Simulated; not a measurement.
# Charge state −1 of Na_Zn in ZnO (P6_3mc), part 2 of 2

How does the lattice of ZnO (P6_3mc) respond to Na_Zn at charge −1, and which states lie at the filling edge? The model is a cell of 72 host atoms with 1 Zn taken out and 1 Na put in.

Plane-wave PAW DFT, PBE; relaxation and single points of a defect supercell at fixed charge in a uniform background.

So far: The structure; Geometry, PBE.

## 3. Single point

Level of this step: plane-wave PAW DFT, PBE; single point of a charged defect supercell on the structure relaxed with PBE; PAW set soft_1.

Defect states can disperse in a cell of this size, so the energy is taken again at a 2×2×2 shifted mesh, on the relaxed structure. This run also reports how far each state near the gap is spread.

The sampling is now a 2×2×2 shifted mesh.

qm1.point/input.yaml reads:

```yaml
crystal:
  checkpoint: "../qm1.relax_smeared.run"
  host: checkpoint
total_charge: -1
basis:
  ecutwfc: 420
  xc_grid: 2
hamiltonian:
  xc: pbe
  pseudopotentials: { kind: paw, paw: { folder: soft_1 } }
kpoints:
  mp_grid: { grid: [2, 2, 2], shift: [0.5, 0.5, 0.5] }
scf:
  occupations: { method: fermi_dirac, width: 0.01 }
  max_iter: 100
output:
  forces: true
  eigenvalues: true
  charged_corrections:
    epsilon: [5.21, 5.21, 5.27]
    static_epsilon: [10.46, 10.46, 11.47]
    defect_position: [0.444444, 0.555556, 0.000729]
  eigenstates: { localisation: true }
  populations: true
  band_densities: [{ bands: [v1, v1] }, { bands: [c1, c1] }]
  write_density: true
  write_potential: true
  volumetric_format: npy
checkpoint:
  read: "../qm1.relax_smeared.run"
  write: "../qm1.point.run"
  compress: false
  write_wavefunctions: false
  write_every: 100000
```

Launch:

```bash
$ dft run input.yaml --threads 4 --pin off --max-ram 7536MiB --backend cpu --events-out ev --progress --plain --runs-dir out
```

Numbers of over 12 decimals in the logs are rounded to 6 here.

Log:

```text
[...]
Warning: the atoms were moved onto the symmetric positions of the space group found under crystal.symmetry.tolerance 1.0e-5 (fractional; [...]
Warning: crystal.symmetry: narrowed to the stabiliser of the k-point mesh — unitary ops 6 → 2; [...]
Warning: checkpoint.read: the run can stay near the saved state's solution: 62 site(s) moved relative to the saved geometry (max |Δs| = 5.779e-6 fractional); [...]
crystal.checkpoint: the structure is that of <dir>, a `relax` run, at its step 5: its result, under pbe at a charge of -1 e; 72 atoms read, 0 with a starting moment; crystal.structure_sha256 for this input is
[...]
Crystal: 72 atoms, lattice volume = 887.815 Å³
Basis set: ecut = 420 eV, 17399 PW (Γ), exchange–correlation on 144×144×144 points (8 copies of the dense FFT grid, shifted against one another)
Bands: 395, of which v1, the nominal top of the filled ones, is band 323 counted from 1 (322 counted from 0)
Symmetry: 2 space group operations
k-points: 3 of 8 (time reversal used)
[...]
iter 1 solved again at ethr=1.60e-5 eV; its pass at ethr=3.10e-3 eV (dr2=1.04e-1 eV) is discarded
[...]
SCF iter   9: F=-138086.159154 eV  HF=-138086.159154 eV  |F-HF|=2.79e-8  |Δ(HF+E_count)|=   1.40e-7  Δρ=2.39e-6  dr2=4.85e-8  ethr=1.55e-11  ⟨swp⟩=8.7  Hψ=7318  notcnv=0
SCF 1 converged in 9 iterations: F = -138086.159154 eV  dr2 = 4.85e-8
[...]
SCF converged after 9 iterations
Free energy (F): -138086.159154 eV
[...]
Internal energy: -138086.159154 eV  (E = F + TS)
E sigma→0 (E₀):  -138086.159154 eV
Fermi energy:    7.393240 eV
[...]
--- Forces (eV/Å), atoms counted from 1 ---
  atom   1  Zn    -0.00018349    -0.00169962    -0.02126397
  atom   2  Zn     0.01396905    -0.00816390    -0.00692485
  [... 6 atoms left out ...]
  atom   9  Zn    -0.00504457    -0.00282639    -0.02049378
  [... 3 atoms left out ...]
  atom  13  Zn     0.00646184     0.00436460    -0.01918170
  [... 2 atoms left out ...]
  atom  16  O     -0.00481136    -0.00313759     0.00897634
  [... 17 atoms left out ...]
  atom  34  Na    -0.00036967     0.00021343     0.01864950
  atom  35  O     -0.00033308     0.00019230    -0.04355492
  [... 1 atom left out ...]
  atom  37  Zn    -0.00741281     0.00427979    -0.01892795
  [... 2 atoms left out ...]
  atom  40  O      0.00581571    -0.00335770     0.00872387
  atom  41  Zn    -0.00007456     0.00578192    -0.02049378
  [... 3 atoms left out ...]
  atom  45  Zn    -0.00054893    -0.00777841    -0.01918170
  [... 2 atoms left out ...]
  atom  48  O      0.00031155     0.00573555     0.00897634
  [... 24 atoms left out ...]
  max |Σ_I F_I| component: 2.50e-4 eV/Å
[...]
F Makov-Payne    = n/a  (the rows are of the electrons' constant alone; dft place-levels tells what screens the charge)
[...]
--- Band table (eV) ---
[...]
[... further k-points left out ...]
--- Löwdin populations: 72 sites ---
  site symbol       q [e]
     0     Zn     10.5637
     1     Zn     10.5574
  [... 6 atoms left out ...]
     8     Zn     10.5597
  [... 3 atoms left out ...]
    12     Zn     10.5611
  [... 2 atoms left out ...]
    15      O      7.2821
  [... 17 atoms left out ...]
    33     Na      8.3297
    34      O      7.2804
  [... 1 atom left out ...]
    36     Zn     10.5611
  [... 2 atoms left out ...]
    39      O      7.2822
    40     Zn     10.5597
  [... 3 atoms left out ...]
    44     Zn     10.5611
  [... 2 atoms left out ...]
    47      O      7.2821
  [... 24 atoms left out ...]
  spilling = 0.009338 (of n_electrons = 646.000000)
--- Band densities, each state counted as filled ---
  window                                       electrons  max residual (eV)  cut levels
  bands: [v1, v1]                               2.000000             2.8e-9           0
  bands: [c1, c1]                               2.000000             1.4e-4           0
```

It took 80 s on 4 threads of Arm Neoverse V2, shared host; peak memory 4.7 GiB.

In the SCF lines HF is the Harris–Foulkes energy and dr2 the Hartree energy of the density residual, in eV; the loop may stop once dr2 is under the threshold and the program's other checks hold. Hψ counts applications of the Hamiltonian.

Under PBE at a 2×2×2 shifted mesh the largest force component on this structure is 0.04 eV/Å.

From eigenstates.tsv, first k-point; energies on the run's zero. The participation number counts the atoms that a state is spread over, of 72; bands count from 0.

| spin | band | energy (eV) | occupation | participation | largest share on | share |
| --- | --- | --- | --- | --- | --- | --- |
| both | 317 | 6.195 | 2.00 | 47.5 | O35 | 0.06 |
| both | 318 | 6.223 | 2.00 | 49.3 | O48 | 0.06 |
| both | 319 | 6.251 | 2.00 | 32.3 | O16 | 0.12 |
| both | 320 | 6.327 | 2.00 | 36.7 | O16 | 0.08 |
| both | 321 | 6.388 | 2.00 | 40.9 | O35 | 0.07 |
| both | 322 | 6.498 | 2.00 | 19.9 | O40 | 0.15 |
| both | 323 | 8.771 | 0.00 | 69.8 | O68 | 0.02 |
| both | 324 | 9.556 | 0.00 | 59.5 | O28 | 0.02 |
| both | 325 | 9.648 | 0.00 | 59.5 | Zn38 | 0.03 |
| both | 326 | 9.876 | 0.00 | 68.0 | O19 | 0.02 |
| both | 327 | 10.434 | 0.00 | 56.7 | O27 | 0.02 |

Under PBE at the first k-point of a 2×2×2 shifted mesh, the highest filled state is spread over 20 of 72 atoms, and the lowest empty one, 2.27 eV above it, is spread over 70 of 72 atoms.

Valence electrons by atom (Löwdin), nearest atoms first, with the excess over far atoms of the same element, which can also hold differences between inequivalent host sites (the log counts sites from 0):

| atom | distance from the centre (Å) | electrons | excess |
| --- | --- | --- | --- |
| Na34 | 0.01 | 8.330 | - |
| O48 | 2.18 | 7.282 | 0.005 |
| O16 | 2.19 | 7.282 | 0.005 |
| O40 | 2.19 | 7.282 | 0.005 |
| O35 | 2.24 | 7.280 | 0.003 |
| Zn45 | 3.27 | 10.561 | -0.003 |
| Zn13 | 3.27 | 10.561 | -0.003 |
| Zn37 | 3.27 | 10.561 | -0.003 |

Smooth density of the highest filled band in the ac plane at fractional y = 0.556, through the centre, with atoms of Zn and O and Na within 0.45 Å of it.

Ten steps, logarithmic in the rise over the least value, from '_' (0.00 Å⁻³) to '@' (0.12 Å⁻³), each cell a mean:
```
..--##%%++....--==--::..::....--==--::..==####==..::::::
::..______..::--==--::..____::--====--..________..::----
..________....::--::..______..::----::..________....::::
________________....__________......____________________
________________________________________________________
__....__::..________..::..::::..__..__......__....______
::==++++**--..____..==**####++::______::++**++++--..____
::++######==..____::++%%%%%%**--..__..--**####**--..____
..----::--::..____..--==--====::______..--------::..____
____________________....____..__________________________
____......____________......______________....__________
__..==++--__________..--**++..__________::==++::________
__..--==::____....____--++==..__....____..--==..________
______________......____________......______________....
________________________________________________________
________________________________________________________
________________________________________________________
__..____....______..::--::::::..________....__..________
..--====++::..____..--**##**==::______::==++====::______
..==****++--..____..::======--..______::==****++::______
__::::......________....__....________......::::..______
________________________________________________________
__..------::____________....__________..------::..______
..==%%@@%%==....::....::==--....::::..::**@@@@**::......
```
Columns run along a (9.8 Å), rows up along c (10.6 Å). Atoms in or near the plane, at fractional coordinates: Zn at (0.11, 0.00), O at (0.11, 0.19), Zn at (0.11, 0.50), O at (0.11, 0.69), Na at (0.44, 0.00), O at (0.44, 0.21), Zn at (0.44, 0.50), O at (0.44, 0.69), Zn at (0.78, 0.00), O at (0.78, 0.19), Zn at (0.78, 0.50), O at (0.78, 0.69).

Smooth density of the lowest empty band in the ac plane at fractional y = 0.556, through the centre, with atoms of Zn and O and Na within 0.45 Å of it.

Ten steps, logarithmic in the rise over the least value, from '0' (0.02 × 1e-2 Å⁻³) to '9' (3.71 × 1e-2 Å⁻³), each cell a mean:
```
2234322211002101112224422211
1233322111100011111223332111
2333322221111122211223332222
3333323332222222332223333333
3322233443221123443322223444
3234223443223323444223322444
2478632342368742343258862343
1599732332489952333269973233
1367522332257632333246741233
3222233333221123333322223333
4433344333433344333433334433
4346433223336533323335634333
3345332222335433222234533222
2344432222344432221234443221
2344432222233332222334443222
3333333332211122333333333333
4322234443112212344322223444
3244323442268742344224422444
2589732332489952333268962343
1589732332357642232269973233
2256422332223222232235642233
3322233332211112233322223333
4433343322101002233333344433
3356433221014301223335633322
```
Columns run along a (9.8 Å), rows up along c (10.6 Å). Atoms in or near the plane, at fractional coordinates: Zn at (0.11, 0.00), O at (0.11, 0.19), Zn at (0.11, 0.50), O at (0.11, 0.69), Na at (0.44, 0.00), O at (0.44, 0.21), Zn at (0.44, 0.50), O at (0.44, 0.69), Zn at (0.78, 0.00), O at (0.78, 0.19), Zn at (0.78, 0.50), O at (0.78, 0.69).

Valence density in the ac plane at fractional y = 0.556, through the centre, with atoms of Zn and O and Na within 0.45 Å of it. It is the smooth field of the valence electrons, not physical close to the nuclei.

Ten steps, logarithmic in the rise over the least value, from '0' (0 e/Å³) to '9' (29 e/Å³), each cell a mean:
```
1378621100157730011147842111
1123211110012100011112311111
0000000000000000000000000010
0000000000000000000000000000
0000000000000000000000000000
1123211111123211111112321111
1356521111246531111245642111
1366531001256631000246652100
1244310000134421000134431000
0122110000012210000012210000
0245410000135420000135531000
1489721001279841000159952100
1378621111268731111147852111
1123211111123311111112321111
0000000000000000000000000010
0000000000000000000000000000
0000000000011110000000000000
1123211111235421111123321111
1356521111356642111246642111
1366531001246531000246642100
0244310000122210000134431000
0122110000001100000012210000
0245410000035510000135531000
1489731000268840000259952100
```
Columns run along a (9.8 Å), rows up along c (10.6 Å). Atoms in or near the plane, at fractional coordinates: Zn at (0.11, 0.00), O at (0.11, 0.19), Zn at (0.11, 0.50), O at (0.11, 0.69), Na at (0.44, 0.00), O at (0.44, 0.21), Zn at (0.44, 0.50), O at (0.44, 0.69), Zn at (0.78, 0.00), O at (0.78, 0.19), Zn at (0.78, 0.50), O at (0.78, 0.69).

From the caveats of place-levels on the PBE run of this state at a 2×2×2 shifted mesh, each cut to its opening words:

- charge −1: it parts from the run at its places by a charge that spreads by about 3 Å along one vector (1.5 Å or more is wide), by its potential at epsilon [5.21, 5.21, [...]

## 4. What came out

| Property | Result |
| --- | --- |
| charge | −1 |
| total moment | none, the run has no spin polarisation |
| energy gained in the first finished relaxation of this state as set up | 1.17 eV, from the randomly displaced start |
| largest displacement from the ideal sites | 0.24 Å |
| neighbours of Na34 | O 2.19, O 2.19, O 2.19, O 2.23, Zn 3.26, Zn 3.26, Zn 3.26, Zn 3.27, Zn 3.27, Zn 3.27, Zn 3.27, Zn 3.27, Zn 3.27, Zn 3.28 Å |
| move of Na34 off its site | 0.02 Å |
| highest filled state at the first k-point | spread over 20 of 72 atoms |
| lowest empty state at the first k-point | 2.27 eV above it, spread over 70 of 72 atoms |

At charge −1 the cell relaxes by 1.17 eV from its start (a figure that depends in part on that start) in its first finished relaxation; after the last one (PBE) atoms stand up to 0.24 Å from the ideal sites; at the first k-point the highest filled state is spread over 20 of 72 atoms and the lowest empty one lies 2.27 eV above it. place-levels (PBE) holds charge −1 at 0 μB (lowest) and 2 μB (1.97 eV over the lowest). The energy fell by 1.168 eV from the randomly displaced start; against the sites as typed, O35 ends farthest off, by 0.24 Å, once the mean shift is taken out. Against a neutral run at the same places, place-levels reads the difference in charge as wide (3.02 Å where it is widest against the cell, wide from 1.48 Å); the carrier so read can be that of either run. What this leaves open: PBE makes the gap too small and tends to spread out bound carriers.

[Logs are printed without paths, hosts, clocks, repeated set-up lines and the standing remarks that a program may print on its own settings, such as how far it seeks lower states.]

[Hosts, paths, dates, database ids (printed as entryN), source tags and the programs' standing remarks are cut or masked in the printed files.]

[A defect's name tells the site on which it was built; relaxed atoms can leave that site.]

[For some hosts the program warned that the k-mesh of the response run may be too coarse for force constants and the static dielectric constant; such warnings are not shown here.]
